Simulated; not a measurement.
# CaSi2 with P on a Si site: unfolded bands, part 2 of 2

Aim: the bands of CaSi2 with P on a Si site unfolded onto the small cell's zone, to see what the defect does to them.

DFT, PBEsol, plane-wave PAW, default files, scalar-relativistic.

So far. Step 2 (The host crystal): The run ends at a pressure of -1.49 GPa, with forces up to 0.073 eV/Å.

### 4. Effective bands (continued)

States with weight above 0.08 nearest the zero at Γ of the zone, within the window kept, -9.0 to 3.1 eV (levels that the program groups as degenerate share a row):

```tsv
E (eV)	weight, total
-2.53	0.82
-2.40	0.10
-1.17	0.95
-1.16	0.92
1.27	0.21
1.57	0.57
2.00	0.11
2.51	0.18
2.67	0.24
2.69	0.54
```

States with weight above 0.08 nearest the zero at T of the zone, within the window kept, -9.0 to 3.1 eV (levels that the program groups as degenerate share a row):

```tsv
E (eV)	weight, total
-0.86	0.96
-0.85	0.93
0.24	0.84
1.19	0.96
1.50	0.72
1.53	0.90
1.66	0.23
1.88	0.18
2.14	0.42
2.65	0.16
```

States with weight above 0.08 nearest the zero at H2 of the zone, within the window kept, -9.0 to 3.1 eV (levels that the program groups as degenerate share a row):

```tsv
E (eV)	weight, total
-7.56	0.18
-4.72	0.86
-3.36	0.09
-2.78	0.61
-2.54	0.22
-1.89	0.72
-1.81	0.09
0.34	0.98
2.36	0.09
2.43	0.82
```

States with weight above 0.08 nearest the zero at H0 of the zone, within the window kept, -9.0 to 3.1 eV (levels that the program groups as degenerate share a row):

```tsv
E (eV)	weight, total
-2.77	0.52
-2.59	0.22
-2.12	0.29
-1.84	0.11
-1.78	0.50
0.34	0.95
2.28	0.11
2.40	0.25
2.43	0.58
2.98	0.09
```

The largest force component on a free atom is 0.026 eV/Å, so the atoms are at rest for these settings too. At the Fermi level the DOS is 9.05 states/eV a cell.

### 5. Other settings: scf.mixing.algorithm = "msr1" and scf.mixing.beta = 0.7

This step: DFT, PBEsol, plane-wave PAW, default files, scalar-relativistic; changed: scf.mixing.algorithm = "msr1", scf.mixing.beta = 0.7.

Some settings are changed to see whether the read-outs move.

input.yaml reads:

```yaml
crystal:
  lattice:
    - [0.0, 6.648063876, 0.0]
    - [-7.6765229368, 2.216021292, -5.2785132902]
    - [-7.6765229368, -2.216021292, 5.2785132902]
  atoms:
    - { symbol: Ca, position: [-0.0008797701, 0.7488787128, 0.7494474033] }
    - { symbol: Ca, position: [0.4992499143, 0.8744907669, 0.8752848027] }
    - { symbol: Ca, position: [0.0009804609, 0.5011481562, 0.4988518438] }
    - { symbol: Ca, position: [0.5000267536, 0.6254699206, 0.6236972276] }
    - { symbol: Ca, position: [-0.0008797701, 0.2505525967, 0.2511212872] }
    - { symbol: Ca, position: [0.5000267536, 0.3763027724, 0.3745300794] }
    - { symbol: Ca, position: [0.0017563748, -0.0007849498, 0.0007849498] }
    - { symbol: Ca, position: [0.4992499143, 0.1247151973, 0.1255092331] }
    - { symbol: Si, position: [0.1964052426, 0.4518313087, 0.0458871073] }
    - { symbol: Si, position: [0.6969807021, 0.5787898065, 0.1710363529] }
    - { symbol: P, position: [0.19622404, 0.2068780439, 0.7931219561] }
    - { symbol: Si, position: [0.701245037, 0.3250188267, 0.9232047741] }
    - { symbol: Si, position: [0.1964052426, 0.9541128927, 0.5481686913] }
    - { symbol: Si, position: [0.701245037, 0.0767952259, 0.6749811733] }
    - { symbol: Si, position: [0.1961112809, 0.704854688, 0.295145312] }
    - { symbol: Si, position: [0.6969807021, 0.8289636471, 0.4212101935] }
    - { symbol: Si, position: [0.7996039305, 0.5459842658, 0.9528853202] }
    - { symbol: Si, position: [0.3021957205, 0.6712467256, 0.0768968074] }
    - { symbol: Si, position: [0.8059963547, 0.295755261, 0.704244739] }
    - { symbol: Si, position: [0.3043807766, 0.419092256, 0.8274767906] }
    - { symbol: Si, position: [0.7996039305, 0.0471146798, 0.4540157342] }
    - { symbol: Si, position: [0.3043807766, 0.1725232094, 0.580907744] }
    - { symbol: Si, position: [0.8005148747, 0.7971627973, 0.2028372027] }
    - { symbol: Si, position: [0.3021957205, 0.9231031926, 0.3287532744] }
kpoints:
  mp_grid: { grid: [6, 4, 4] }
scf:
  occupations: { method: fermi_dirac, width: 0.05 }
  n_extra_bands: 27
  mixing: { algorithm: msr1, beta: 0.7 }
hamiltonian:
  xc: pbesol
  pseudopotentials: { kind: paw }
output:
  forces: true
  stress: true
  eigenstates:
    kpoints:
      - [0.0, 0.0, 0.0]
      - [0.0, -0.25, 0.25]
      - [0.0, -0.5, 0.5]
      - [0.0, 0.196041, 0.196041]
      - [0.0, -0.107918, -0.107918]
      - [0.0, -0.411877, -0.411877]
      # [... 12 more points ...]
      - [-0.2720315, 0.4240105, 0.2720315]
      - [-0.5, 0.5, -0.5]
    e_range: [-9.0, 4.0]
    unfold: { supercell_matrix: [[1, 1, -2], [-2, 2, -1], [-2, 2, 1]] }
```

Command:

```sh
$ dft run input.yaml --threads 4 --pin off --max-ram 12288MiB --backend cpu --events-out ev --progress --plain --runs-dir out
```

The job ended after 66 s (4 threads of Intel Xeon Platinum 8488C (Sapphire Rapids), shared host; peak memory 2.3 GiB).

A(k,E), total over k along the path and E. Zero: Fermi level.

Ten even steps from '_' (0.01 eV⁻¹) to '@' (5.30 eV⁻¹), each cell a mean:
```
@@__--::__......--__::==--@@::..________::
..::::..--==::::::______==..++____::::__::
..==++====____________::::....::..________
..::==..::::__________::__..__--..____++__
____..--____....__::::..__________________
____::..____....::::::__________::::::__..
____..__::________..____________________..
==##++..__________________==______________
....__::__::__..____::::::....::::________
______..____::::----..----__--__..::::::--
::____::::__::::::==::__::::--..::::::__::
____________....__..::..______==______::..
__________--__________..______________..::
________::::____::______________..____..__
..__________::::________::..::__..::::____
__..____..____________::______..__________
__....::..____________________..__________
____..____::________::____________________
________________________________::________
____________::..::::______________......::
____________::::__________________----____
____________......____________________::__
```
Columns: k along the path (Å⁻¹) from 0 to 4.83 (not evenly spaced); rows upwards: E (eV) from -8.7 to 3.02.

Peaks of A(k,E) at the labelled points: for each region the eleven nearest the zero at most, each over 6 % of that point's highest, and the highest may be left out; weight and spread sum the levels within three half widths or 0.3 eV, so near peaks share levels. Peaks of the spectral function, the first 40 of 74 rows:

```tsv
point	weight on	E (eV)	A (1/eV)	weight near the peak	rms spread of levels (eV)
Γ	total	-4.52	2.869	0.907	0.021
Γ	total	-2.54	2.798	0.98	0.067
Γ	total	-1.16	5.966	1.866	0.004
Γ	total	1.28	1.028	0.829	0.144
Γ	total	1.56	2.023	0.816	0.142
Γ	total	2	0.759	0.163	0.077
Γ	total	2.86	8.159	3.692	0.094
T	total	-6.1	2.975	0.934	0
T	total	-0.86	6.049	1.891	0.006
T	total	0.24	2.856	0.921	0.079
T	total	1.2	3.668	1.678	0.151
T	total	1.52	5.69	1.869	0.053
T	total	2.14	1.928	0.769	0.12
H_2	total	-7.6	2.797	1.021	0.077
H_2	total	-4.72	2.805	0.886	0.021
H_2	total	-4.22	0.307	0.05	0
H_2	total	-3.82	0.28	0.067	0.11
H_2	total	-3.34	0.501	0.163	0.096
H_2	total	-2.78	2.137	0.845	0.111
H_2	total	-2.56	1.107	0.871	0.133
H_2	total	-1.88	2.653	0.867	0.04
H_2	total	0.34	3.142	0.981	0.009
H_2	total	2.42	2.972	0.981	0.046
H_0	total	-8.28	2.677	0.804	0
H_0	total	-7.86	2.019	0.573	0
H_0	total	-7.38	1.371	0.436	0.066
H_0	total	-4.7	2.765	0.887	0.042
H_0	total	-3.7	0.346	0.119	0.093
H_0	total	-2.76	1.976	0.9	0.131
H_0	total	-2.12	1.212	0.399	0.12
H_0	total	-1.8	2.072	0.664	0.036
H_0	total	0.34	3.124	0.981	0.008
H_0	total	2.42	2.848	0.99	0.061
L	total	-7.54	1.776	0.93	0.093
L	total	-7.38	1.889	0.93	0.093
L	total	-3.16	0.652	0.144	0.019
L	total	-2.54	4.117	1.693	0.094
L	total	-2.02	2.306	0.976	0.08
L	total	-1.9	2.094	0.976	0.08
L	total	-1.46	0.434	0.076	0.027
```

Levels are drawn here with a half width of 0.1 eV, so heights of A(k,E) don't compare between steps with other widths.

The free energy moves by 0.0 meV an atom against the base run.

### 6. Summary of results

```
least gap of the main run, on its meshes and path                                                       : under 0.05 eV or none
weight of the stored levels near the edges (6 eV each way at most) held by levels of under half a state : 40 %, in 21.3 levels a point
strongest listed peak within 13 eV of the zero, at 1486.7 eV                                            : 9.2 eV binding, mostly Si 3s
strongest listed peak within 13 eV of the zero, at 21.2 eV                                              : 1.6 eV binding, mostly Ca 3d*
```

In CaSi2 with P on a Si site, 30 % of the unfolded weight of the stored levels near the edges (6 eV each way at most) lies in levels of weight 0.8 or more, which follow one band of the small cell, and 40 % in levels under 0.5 (counting the strongest levels, 40 or so a point); close or degenerate levels can share a band's weight without a visible splitting, and the cell has no clear gap on its mesh. At 21.2 eV the valence spectrum has its highest listed peaks within 10.8 eV at 0.1 eV (Ca 3d*) and 1.6 eV (Ca 3d*). At 1486.7 eV the valence spectrum has its highest listed peaks within 13 eV at 1.6 eV (Si 3p), 3.1 eV (mixed, Si 3p leading), 5.8 eV (Si 3s), 7.2 eV (Si 3s) and 9.2 eV (Si 3s), and the deeper Ca 3p line at 22.0 eV is higher still (without the spin–orbit splitting that a measurement shows). The shell named is the one with most of the intensity, cross sections included, not always the one with most states there. In the main run, from 1486.7 eV towards hard X-rays the Si 3s share grows by 21 points, as its cross section falls more slowly with photon energy than those of the shells it gains on. The structure comes from a computed Materials Project entry, not from a measurement. Point labels of the unfolded spectra are those of the small cell's ideal zone; band tables of other cells use their own zones, and a strained cell shifts the points a little. One cell of 24 atoms and one direction of each star were sampled; over many such cells the split levels would merge into broadened bands.

[Logs are printed without paths, hosts, clocks, repeated set-up lines and the standing remarks that a program may print on its own settings, such as how far it seeks lower states.]

[Hosts, paths, dates, database ids (printed as entryN), source tags and the programs' standing remarks are cut or masked in the printed files.]

[Maps of the electrostatic potential energy from the program leave out the sawtooth potential of an applied field or a dipole correction, so their vacuum need not be flat; work functions include it.]
